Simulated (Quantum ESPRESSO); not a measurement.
# KBr (Fm-3m): phonons by level of theory, part 2 of 4

Wanted: the same phonon run on KBr (Fm-3m) at several levels.

Quantum ESPRESSO 7.5; DFT LDA, scalar-relativistic, plane waves, PseudoDojo norm-conserving pseudopotentials.

So far. Step 2 (A probe with smearing): A gap of 4.0 eV opens on this mesh, so the crystal is taken as an insulator; the start stands at -1.7 GPa. Step 4 (Ground state): The cell stands at -0.005 GPa, close enough for phonons.

## Step 5: Linear response at Γ

At q = 0 one unit cell holds all displacements; symmetry groups them into irreducible representations that are solved one by one. The response to a field gives ε∞ and the Born charges, which polar modes need.

ph.in reads:

```
phonons
&inputph
   prefix = 'x'
   outdir = './tmp'
   fildyn = 'g.dyn'
   tr2_ph = 1.0d-18
   epsil = .true.
/
0.000000000000 0.000000000000 0.000000000000
```

Launch:

```bash
OMP_NUM_THREADS=1 mpirun -n 4 ph.x -nk 4 -in ph.in > ph.out
```

What it wrote:

```text
[banners, grids, parts of the stress and lines that vanish by symmetry left out]
[banner, memory and clock lines left out]
Program PHONON v.7.5

     ./tmp/x.save/

     IMPORTANT: XC functional enforced from input :
     Exchange-correlation= PW
                           (   1   4   0   0   0   0   0)
     Any further DFT definition will be discarded
     Please, verify this is what you really want

     G-vector sticks info

     Reading collected, re-writing distributed wavefunctions in ./tmp/

     Number and degeneracy of irreps per q-point
       N         xq(1)         xq(2)         xq(3)   N irreps
       1   0.000000000   0.000000000   0.000000000       2
        3   3

     Calculation of q =    0.0000000   0.0000000   0.0000000

     phonons

     bravais-lattice index     =            0
     lattice parameter (alat)  =       8.5117  a.u.
     unit-cell volume          =     436.0406 (a.u.)^3
     number of atoms/cell      =            2
     number of atomic types    =            2
     kinetic-energy cut-off    =      72.0000  Ry
     charge density cut-off    =     288.0000  Ry
     convergence threshold     =      1.0E-18
     beta                      =       0.7000
     number of iterations used =            4
     Exchange-correlation= PW
                           (   1   4   0   0   0   0   0)

     celldm(1)=    8.51165  celldm(2)=    0.00000  celldm(3)=    0.00000
     celldm(4)=    0.00000  celldm(5)=    0.00000  celldm(6)=    0.00000

     crystal axes: (cart. coord. in units of alat)
               a(1) = (  0.0000  0.7071  0.7071 )
               a(2) = (  0.7071  0.0000  0.7071 )
               a(3) = (  0.7071  0.7071  0.0000 )

     reciprocal axes: (cart. coord. in units 2 pi/alat)
               b(1) = ( -0.7071  0.7071  0.7071 )
               b(2) = (  0.7071 -0.7071  0.7071 )
               b(3) = (  0.7071  0.7071 -0.7071 )

     Atoms inside the unit cell:

     Cartesian axes

     site n.  atom      mass           positions (alat units)
        1  K      39.0983   tau(    1) = (    0.00000    0.00000    0.00000  )
        2  Br     79.9040   tau(    2) = (    0.70711    0.70711    0.70711  )

     Computing dynamical matrix for
                    q = (   0.0000000   0.0000000   0.0000000 )

     49 Sym.Ops. (with q -> -q+G )

     G cutoff =  528.5192  (  35845 G-vectors)     FFT grid: ( 45, 45, 45)
     number of k points=    16
                       cart. coord. in units 2pi/alat
        k(    1) = (   0.0000000   0.0000000   0.0000000), wk =   0.0092593
        k(    2) = (   0.1178511   0.1178511  -0.1178511), wk =   0.0740741
        k(    3) = (   0.2357023   0.2357023  -0.2357023), wk =   0.0740741
        [... further k-points left out ...]

     PseudoPot. # 1 for K  read from file:
     ./pseudo/K.upf
     Pseudo is Norm-conserving + core correction, Zval =  9.0
     Using radial grid of 2170 points,  6 beta functions with:
                l(1) =   0
                l(2) =   0
                l(3) =   1
                l(4) =   1
                l(5) =   2
                l(6) =   2

     PseudoPot. # 2 for Br read from file:
     ./pseudo/Br.upf
     Pseudo is Norm-conserving + core correction, Zval =  7.0
     Using radial grid of 1084 points,  6 beta functions with:
                l(1) =   0
                l(2) =   0
                l(3) =   1
                l(4) =   1
                l(5) =   2
                l(6) =   2

     Mode symmetry, O_h (m-3m)  point group:

     Electric field:
     Dielectric constant
     Born effective charges as d Force / d E

     Atomic displacements:
     There are    2 irreducible representations

     Representation     1      3 modes -  To be done

     Representation     2      3 modes -  To be done

     Alpha used in Ewald sum =   2.8000

     Electric Fields Calculation

      iter #   1   av.it.:   7.0
      thresh= 1.000E-02 alpha_mix =  0.700 |ddv_scf|^2 =  1.182E-07

      iter #   2   av.it.:  12.1
      thresh= 3.438E-05 alpha_mix =  0.700 |ddv_scf|^2 =  1.096E-08

      iter #   3   av.it.:  12.0
      thresh= 1.047E-05 alpha_mix =  0.700 |ddv_scf|^2 =  6.688E-11

      iter #   4   av.it.:  11.7
      thresh= 8.178E-07 alpha_mix =  0.700 |ddv_scf|^2 =  1.909E-12

      iter #   5   av.it.:  12.0
      thresh= 1.381E-07 alpha_mix =  0.700 |ddv_scf|^2 =  1.481E-13

      iter #   6   av.it.:  12.1
      thresh= 3.848E-08 alpha_mix =  0.700 |ddv_scf|^2 =  2.722E-16

      iter #   7   av.it.:  12.0
      thresh= 1.650E-09 alpha_mix =  0.700 |ddv_scf|^2 =  1.770E-17

      iter #   8   av.it.:  11.8
      thresh= 4.208E-10 alpha_mix =  0.700 |ddv_scf|^2 =  9.027E-20

     End of electric fields calculation

          Dielectric constant in cartesian axis

          (       2.766023354       0.000000000      -0.000000000 )
          (       0.000000000       2.766023354       0.000000000 )
          (      -0.000000000      -0.000000000       2.766023354 )

          Effective charges (d Force / dE) in cartesian axis without acoustic sum rule applied (asr)

           atom    1  K     Mean Z*:        1.10168
      Ex  (        1.10168       -0.00000       -0.00000 )
      Ey  (       -0.00000        1.10168       -0.00000 )
      Ez  (       -0.00000       -0.00000        1.10168 )
           atom    2  Br    Mean Z*:       -1.10422
      Ex  (       -1.10422       -0.00000        0.00000 )
      Ey  (        0.00000       -1.10422       -0.00000 )
      Ez  (        0.00000       -0.00000       -1.10422 )

          Effective charges Sum: Mean:       -0.00254
             -0.00254       -0.00000       -0.00000
             -0.00000       -0.00254       -0.00000
             -0.00000       -0.00000       -0.00254

          Effective charges (d Force / dE) in cartesian axis with asr applied:
           atom    1  K     Mean Z*:        1.10295
      E*x (        1.10295        0.00000       -0.00000 )
      E*y (       -0.00000        1.10295       -0.00000 )
      E*z (       -0.00000       -0.00000        1.10295 )
           atom    2  Br    Mean Z*:       -1.10295
      E*x (       -1.10295       -0.00000        0.00000 )
      E*y (        0.00000       -1.10295        0.00000 )
      E*z (        0.00000        0.00000       -1.10295 )

     Representation #   1 modes #   1   2   3

     Self-consistent Calculation

      iter #   1   av.it.:   6.0
      thresh= 1.000E-02 alpha_mix =  0.700 |ddv_scf|^2 =  1.269E-07

      iter #   2   av.it.:  12.0
      thresh= 3.562E-05 alpha_mix =  0.700 |ddv_scf|^2 =  1.433E-08

      iter #   3   av.it.:  11.9
      thresh= 1.197E-05 alpha_mix =  0.700 |ddv_scf|^2 =  1.994E-10

      iter #   4   av.it.:  12.4
      thresh= 1.412E-06 alpha_mix =  0.700 |ddv_scf|^2 =  1.221E-11

      iter #   5   av.it.:  12.2
      thresh= 3.494E-07 alpha_mix =  0.700 |ddv_scf|^2 =  1.552E-13

      iter #   6   av.it.:  12.0
      thresh= 3.939E-08 alpha_mix =  0.700 |ddv_scf|^2 =  5.945E-16

[...]
End of self-consistent calculation

     Convergence has been achieved

     Representation #   2 modes #   4   5   6

     Self-consistent Calculation

[...]
iter #   2   av.it.:  12.6
      thresh= 7.127E-05 alpha_mix =  0.700 |ddv_scf|^2 =  8.832E-08

      iter #   3   av.it.:  12.6
      thresh= 2.972E-05 alpha_mix =  0.700 |ddv_scf|^2 =  6.821E-10

      iter #   4   av.it.:  12.2
      thresh= 2.612E-06 alpha_mix =  0.700 |ddv_scf|^2 =  1.480E-11

      iter #   5   av.it.:  12.5
      thresh= 3.846E-07 alpha_mix =  0.700 |ddv_scf|^2 =  3.538E-13

      iter #   6   av.it.:  12.6
      thresh= 5.948E-08 alpha_mix =  0.700 |ddv_scf|^2 =  7.563E-16

      iter #   7   av.it.:  12.2
      thresh= 2.750E-09 alpha_mix =  0.700 |ddv_scf|^2 =  2.419E-17

      iter #   8   av.it.:  12.7
      thresh= 4.918E-10 alpha_mix =  0.700 |ddv_scf|^2 =  1.849E-20

     End of self-consistent calculation

     Convergence has been achieved

     Number of q in the star =    1
     List of q in the star:
          1   0.000000000   0.000000000   0.000000000

          Dielectric constant in cartesian axis

          (       2.766023354       0.000000000      -0.000000000 )
          (       0.000000000       2.766023354       0.000000000 )
          (      -0.000000000      -0.000000000       2.766023354 )

          Effective charges (d Force / dE) in cartesian axis without acoustic sum rule applied (asr)

           atom    1  K     Mean Z*:        1.10168
      Ex  (        1.10168       -0.00000       -0.00000 )
      Ey  (       -0.00000        1.10168       -0.00000 )
      Ez  (       -0.00000       -0.00000        1.10168 )
           atom    2  Br    Mean Z*:       -1.10422
      Ex  (       -1.10422       -0.00000        0.00000 )
      Ey  (        0.00000       -1.10422       -0.00000 )
      Ez  (        0.00000       -0.00000       -1.10422 )

          Effective charges Sum: Mean:       -0.00254
             -0.00254       -0.00000       -0.00000
             -0.00000       -0.00254       -0.00000
             -0.00000       -0.00000       -0.00254

          Effective charges (d Force / dE) in cartesian axis with asr applied:
           atom    1  K     Mean Z*:        1.10295
      E*x (        1.10295        0.00000       -0.00000 )
      E*y (       -0.00000        1.10295       -0.00000 )
      E*z (       -0.00000       -0.00000        1.10295 )
           atom    2  Br    Mean Z*:       -1.10295
      E*x (       -1.10295       -0.00000        0.00000 )
      E*y (        0.00000       -1.10295        0.00000 )
      E*z (        0.00000        0.00000       -1.10295 )

     Diagonalizing the dynamical matrix

     q = (    0.000000000   0.000000000   0.000000000 )

 **************************************************************************
     freq (    1) =      -0.010080 [THz] =      -0.336238 [cm-1]
     freq (    2) =      -0.010080 [THz] =      -0.336238 [cm-1]
     freq (    3) =      -0.010080 [THz] =      -0.336238 [cm-1]
     freq (    4) =       3.899210 [THz] =     130.063650 [cm-1]
     freq (    5) =       3.899210 [THz] =     130.063650 [cm-1]
     freq (    6) =       3.899210 [THz] =     130.063650 [cm-1]
 **************************************************************************

     Mode symmetry, O_h (m-3m)  point group:

     freq (   1-   3) =         -0.3  [cm-1]   --> T_1u G_15  G_4- I
     freq (   4-   6) =        130.1  [cm-1]   --> T_1u G_15  G_4- I
```

The job ended after 2.2 min (4 MPI ranks of Intel Xeon at 2.70GHz, shared host; 8.9 min of CPU time).

Read from the output:

```yaml
miss_of_the_charge_sum_rule: 0.002540 e
largest_acoustic_frequency_at_the_zone_centre_before_the_sum_rule: -0.34 cm⁻¹
highest_optical_zone_centre_mode_no_lo_to_term: 130.1 cm⁻¹
lowest_optical_zone_centre_mode: 130.1 cm⁻¹
mean_high_frequency_dielectric_constant: 2.766
largest_born_charge_in_size_third_of_the_trace: 1.104 e
```

Born charge (rows field, columns displacement), before the sum rule (e), principal values of the symmetric part by kind of site:

```tsv
atom	atoms with these values	low	middle	high	mean
K1	1	1.10	1.10	1.10	1.10
Br2	1	-1.10	-1.10	-1.10	-1.10
```

In full for K1:

```
1.10 0.00 0.00
0.00 1.10 0.00
0.00 0.00 1.10
```

High-frequency dielectric tensor:

```
2.77 0.00 0.00
0.00 2.77 0.00
0.00 0.00 2.77
```

The acoustic modes at Γ come out as far as 0.3 cm⁻¹ from zero, where they should vanish, a small numerical error; the Born charges miss their sum rule by 0.0025 e, which is good.

## Step 6: Zone-centre analysis

A rigid shift of the crystal must cost nothing, but grids and finite bases break this; the acoustic sum rule is imposed before the matrix is diagonalised again. With Born charges the intensities follow, and the static dielectric tensor.

dynmat.in reads:

```
&input
   fildyn = 'g.dyn'
   asr = 'simple'
   fileig = 'dynmat.eig'
   lperm = .true.
/
```

Launch:

```bash
dynmat.x -in dynmat.in > dynmat.out
```

What it wrote:

```text
[banner, memory and clock lines left out]
Program DYNMAT v.7.5

     Reading Dynamical Matrix from file g.dyn
     ...Force constants read
     ...epsilon and Z* read
     A direction for q was not specified:TO-LO splitting will be absent

     Polarizability (A^3 units)
     multiply by 0.629456 for Clausius-Mossotti correction
         9.080650    0.000000   -0.000000
         0.000000    9.080650   -0.000000
        -0.000000    0.000000    9.080650

     IR activities are in (D/A)^2/amu units

# mode   [cm-1]    [THz]      IR
    1     -0.00   -0.0000    0.0000
    2     -0.00   -0.0000    0.0000
    3      0.00    0.0000    0.0000
    4    130.06    3.8992    1.0691
    5    130.06    3.8992    1.0691
    6    130.06    3.8992    1.0691

Electronic dielectric permittivity tensor (relative, adimensional)
         2.766023    0.000000   -0.000000
         0.000000    2.766023   -0.000000
        -0.000000    0.000000    2.766023

 ... with zone-center polar mode contributions
         4.852049   -0.000000    0.000000
        -0.000000    4.852049    0.000000
         0.000000    0.000000    4.852049
```

The job ended after 0.73 s (1 thread).

Read from the output:

| Property | Result |
| --- | --- |
| mean static dielectric constant | 4.852 |

Unit eigenvectors of the mass-weighted matrix after the sum rule; no LO-TO term. Modes at Γ, with each element's share of the kinetic energy:

```tsv
mode	frequency (cm⁻¹)	symmetry	K %	Br %
1	0.0	acoustic	33	67
2	0.0	acoustic	33	67
3	0.0	acoustic	33	67
4	130.1	T1u	67	33
5	130.1	T1u	67	33
6	130.1	T1u	67	33
```

Displacements in mode 5 (130.1 cm⁻¹), the largest set to 1:
```
K1   0.00  0.00  1.00
Br2  0.00  0.00 -0.49
```

Degenerate modes summed, no LO-TO term. Lines of the infrared spectrum (strongest = 100):

```tsv
position (cm⁻¹)	lines merged	label	IR intensity, relative
130	3	T1u	100
```

Static dielectric tensor (ions relaxed, fixed cell):

```
4.85 0.00 0.00
0.00 4.85 0.00
0.00 0.00 4.85
```

The rule moves no optical mode by more than 0.1 cm⁻¹.

## Step 7: The LO-TO splitting (1 0 0)

A longitudinal polar mode sets up a macroscopic field that stiffens it; the term hangs on the direction from which q goes to zero.

dynmat.in reads:

```
&input
   fildyn = 'g.dyn'
   asr = 'simple'
   fileig = 'dynmat.eig'
   q(1) = 1.0
   q(2) = 0.0
   q(3) = 0.0
/
```

Launch:

```bash
dynmat.x -in dynmat.in > dynmat.out
```

What it wrote:

```text
[banner, memory and clock lines left out]
Program DYNMAT v.7.5

     Reading Dynamical Matrix from file g.dyn
     ...Force constants read
     ...epsilon and Z* read

     Polarizability (A^3 units)
     multiply by 0.629456 for Clausius-Mossotti correction
         9.080650    0.000000   -0.000000
         0.000000    9.080650   -0.000000
        -0.000000    0.000000    9.080650

     IR activities are in (D/A)^2/amu units

# mode   [cm-1]    [THz]      IR
    1     -0.00   -0.0000    0.0000
    2     -0.00   -0.0000    0.0000
    3      0.00    0.0000    0.0000
    4    130.06    3.8992    1.0691
    5    130.06    3.8992    1.0691
    6    172.26    5.1643    1.0691
```

Run time: 0.73 s. Hardware: 1 thread.

Read from the output:

```yaml
highest_mode_moved_by_the_lo_to_term: 172.3 cm⁻¹
```

Zone-centre frequencies as printed; negative means imaginary. Modes:

```tsv
mode	frequency (cm⁻¹)
1	0
2	0
3	0
4	130.1
5	130.1
6	172.3
```

The field moves one mode, from 130 to 172 cm⁻¹; the others stay.

## Step 8: Relaxation, PBE, PseudoDojo NC

Each level has its own equilibrium cell, and frequencies belong to that cell.

The potential files change with the level, under the same file names as before.

This step: DFT PBE, scalar-relativistic, plane waves, PseudoDojo norm-conserving pseudopotentials (Quantum ESPRESSO 7.5).

relax.in reads:

```
&control
   calculation = 'vc-relax'
   prefix = 'x'
   outdir = './tmp'
   pseudo_dir = './pseudo'
   tprnfor = .true.
   tstress = .true.
   forc_conv_thr = 2.0d-05
   etot_conv_thr = 1.0d-07
   nstep = 40
/
&system
   ibrav = 0
   nat = 2
   ntyp = 2
   ecutwfc = 89
   occupations = 'fixed'
   nbnd = 10
/
&electrons
   conv_thr = 1.0d-11
   mixing_beta = 0.7
   electron_maxstep = 100
/
&ions
/
&cell
   press_conv_thr = 0.2
/
ATOMIC_SPECIES
 K      39.0983  K.upf
 Br     79.9040  Br.upf
CELL_PARAMETERS angstrom
     0.000000000    3.184931703    3.184931703
     3.184931703    0.000000000    3.184931703
     3.184931703    3.184931703    0.000000000
ATOMIC_POSITIONS crystal
 K      0.000000000   0.000000000   0.000000000
 Br     0.500000000   0.500000000   0.500000000
K_POINTS automatic
 6 6 6 0 0 0
```

Launch:

```bash
OMP_NUM_THREADS=1 mpirun -n 4 pw.x -nk 4 -in relax.in > relax.out
```

What it wrote:

```text
[banners, grids, parts of the stress and lines that vanish by symmetry left out]
[banner, memory and clock lines left out]
Program PWSCF v.7.5

[...]
kinetic-energy cutoff     =      89.0000  Ry
     charge density cutoff     =     356.0000  Ry
     scf convergence threshold =      1.0E-11
[...]
energy convergence thresh.=      1.0E-07
     force convergence thresh. =      2.0E-05
     press convergence thresh. =      2.0E-01
     Exchange-correlation= PBE
                           (   1   4   3   4   0   0   0)
[...]
48 Sym. Ops., with inversion, found
[...]
number of k points=    16
[...]
End of self-consistent calculation
[...]
highest occupied, lowest unoccupied level (ev):     1.8970    6.6390
!    total energy              =     -91.83050163 Ry
[...]
convergence has been achieved in  10 iterations
[...]
scf convergence threshold =      1.0E-13
[...]
press convergence thresh. =      2.0E-01
     Exchange-correlation= PBE
                           (   1   4   3   4   0   0   0)
[...]
48 Sym. Ops., with inversion, found
[...]
number of k points=    16
[...]
c_bands:  1 eigenvalues not converged
     c_bands:  1 eigenvalues not converged
     c_bands:  1 eigenvalues not converged
[...]
End of self-consistent calculation
[...]
highest occupied, lowest unoccupied level (ev):     0.8078    5.1216
!    total energy              =     -91.83681879 Ry
[...]
convergence has been achieved in  11 iterations
[...]
atom    1 type  1   force =     0.00000000   -0.00000000   -0.00000000
     atom    2 type  2   force =    -0.00000000    0.00000000    0.00000000
     Total force =     0.000000     Total SCF correction =     0.000000
[...]
total   stress  (Ry/bohr**3)                   (kbar)     P=       -0.00
[...]
XML data file, charge density, pseudopotentials, collected wavefunctions
```

It took 92 s on 4 MPI ranks.

Step by step:

```tsv
step	energy less that of the first step (eV)	largest force (eV/Å)	pressure (GPa)	volume (Å³)
1	0.0000	0.0000	2.98	64.61
2	-0.0172	0.0000	2.59	65.60
3	-0.0335	0.0000	2.19	66.70
4	-0.0535	0.0000	1.64	68.37
5	-0.0738	0.0000	0.93	70.93
6	-0.0856	0.0000	0.13	74.59
7	-0.0858	0.0000	0.01	75.23
8	-0.0858	0.0000	0.00	75.31
9	-0.0858	0.0000	0.00	75.31
10	-0.0859	0.0000	0.00	75.31
```

```tsv
conventional cell, symmetrised	before	after	change
a (Å)	6.370	6.703	+5.2 %
b (Å)	6.370	6.703	+5.2 %
c (Å)	6.370	6.703	+5.2 %
volume (Å³/atom)	32.31	37.65	+16.6 %
```

The relaxed structure:

```
K Br
1.0
     0.00000    3.35175    3.35175
     3.35175    0.00000    3.35175
     3.35175    3.35175    0.00000
K Br
1 1
Cartesian
  0.0000 0.0000 0.0000
  3.3517 3.3517 3.3517
```

Numbers from this step:

```yaml
volume_per_atom: 37.65 Å³
pressure: 0 GPa
gap_on_the_k_mesh: 4.314 eV
```

The volume changes by +16.6 % from the cell with which this run began.

## Step 9: Ground state, PBE, PseudoDojo NC

scf.in reads:

```
&control
   calculation = 'scf'
   prefix = 'x'
   outdir = './tmp'
   pseudo_dir = './pseudo'
   tprnfor = .true.
   tstress = .true.
/
&system
   ibrav = 0
   nat = 2
   ntyp = 2
   ecutwfc = 74.0
   occupations = 'fixed'
   nbnd = 10
/
&electrons
   conv_thr = 1.0d-12
   mixing_beta = 0.7
   electron_maxstep = 100
/
ATOMIC_SPECIES
 K      39.0983  K.upf
 Br     79.9040  Br.upf
CELL_PARAMETERS angstrom
     0.000000000    3.351746152    3.351746152
     3.351746152    0.000000000    3.351746152
     3.351746152    3.351746152    0.000000000
ATOMIC_POSITIONS crystal
 K      0.000000000   0.000000000   0.000000000
 Br     0.500000000   0.500000000   0.500000000
K_POINTS automatic
 6 6 6 0 0 0
```

Launch:

```bash
OMP_NUM_THREADS=1 mpirun -n 4 pw.x -nk 4 -in scf.in > scf.out
```

What it wrote:

```text
[banners, grids, parts of the stress and lines that vanish by symmetry left out]
[banner, memory and clock lines left out]
Program PWSCF v.7.5

[...]
kinetic-energy cutoff     =      74.0000  Ry
     charge density cutoff     =     296.0000  Ry
     scf convergence threshold =      1.0E-12
[...]
Exchange-correlation= PBE
                           (   1   4   3   4   0   0   0)
[...]
48 Sym. Ops., with inversion, found
[...]
number of k points=    16
[...]
End of self-consistent calculation
[...]
highest occupied, lowest unoccupied level (ev):     0.8078    5.1216
!    total energy              =     -91.83680475 Ry
[...]
convergence has been achieved in  11 iterations
[...]
atom    1 type  1   force =     0.00000000    0.00000000   -0.00000000
     atom    2 type  2   force =     0.00000000    0.00000000    0.00000000
     Total force =     0.000000     Total SCF correction =     0.000000
[...]
total   stress  (Ry/bohr**3)                   (kbar)     P=       -0.01
[...]
XML data file, charge density, pseudopotentials, collected wavefunctions
```

Run time: 13 s. Hardware: 4 MPI ranks.

Read from the output:

```
pressure : -0.001 GPa
```

[end of part 2 of 4]

[Host names and launcher messages were left out of these logs when they were recorded.]

[Logs are printed without paths, hosts, clocks, repeated set-up lines and the standing remarks that a program may print on its own settings, such as how far it seeks lower states.]

[Hosts, paths, dates, database ids (printed as entryN), source tags and the programs' standing remarks are cut or masked in the printed files.]
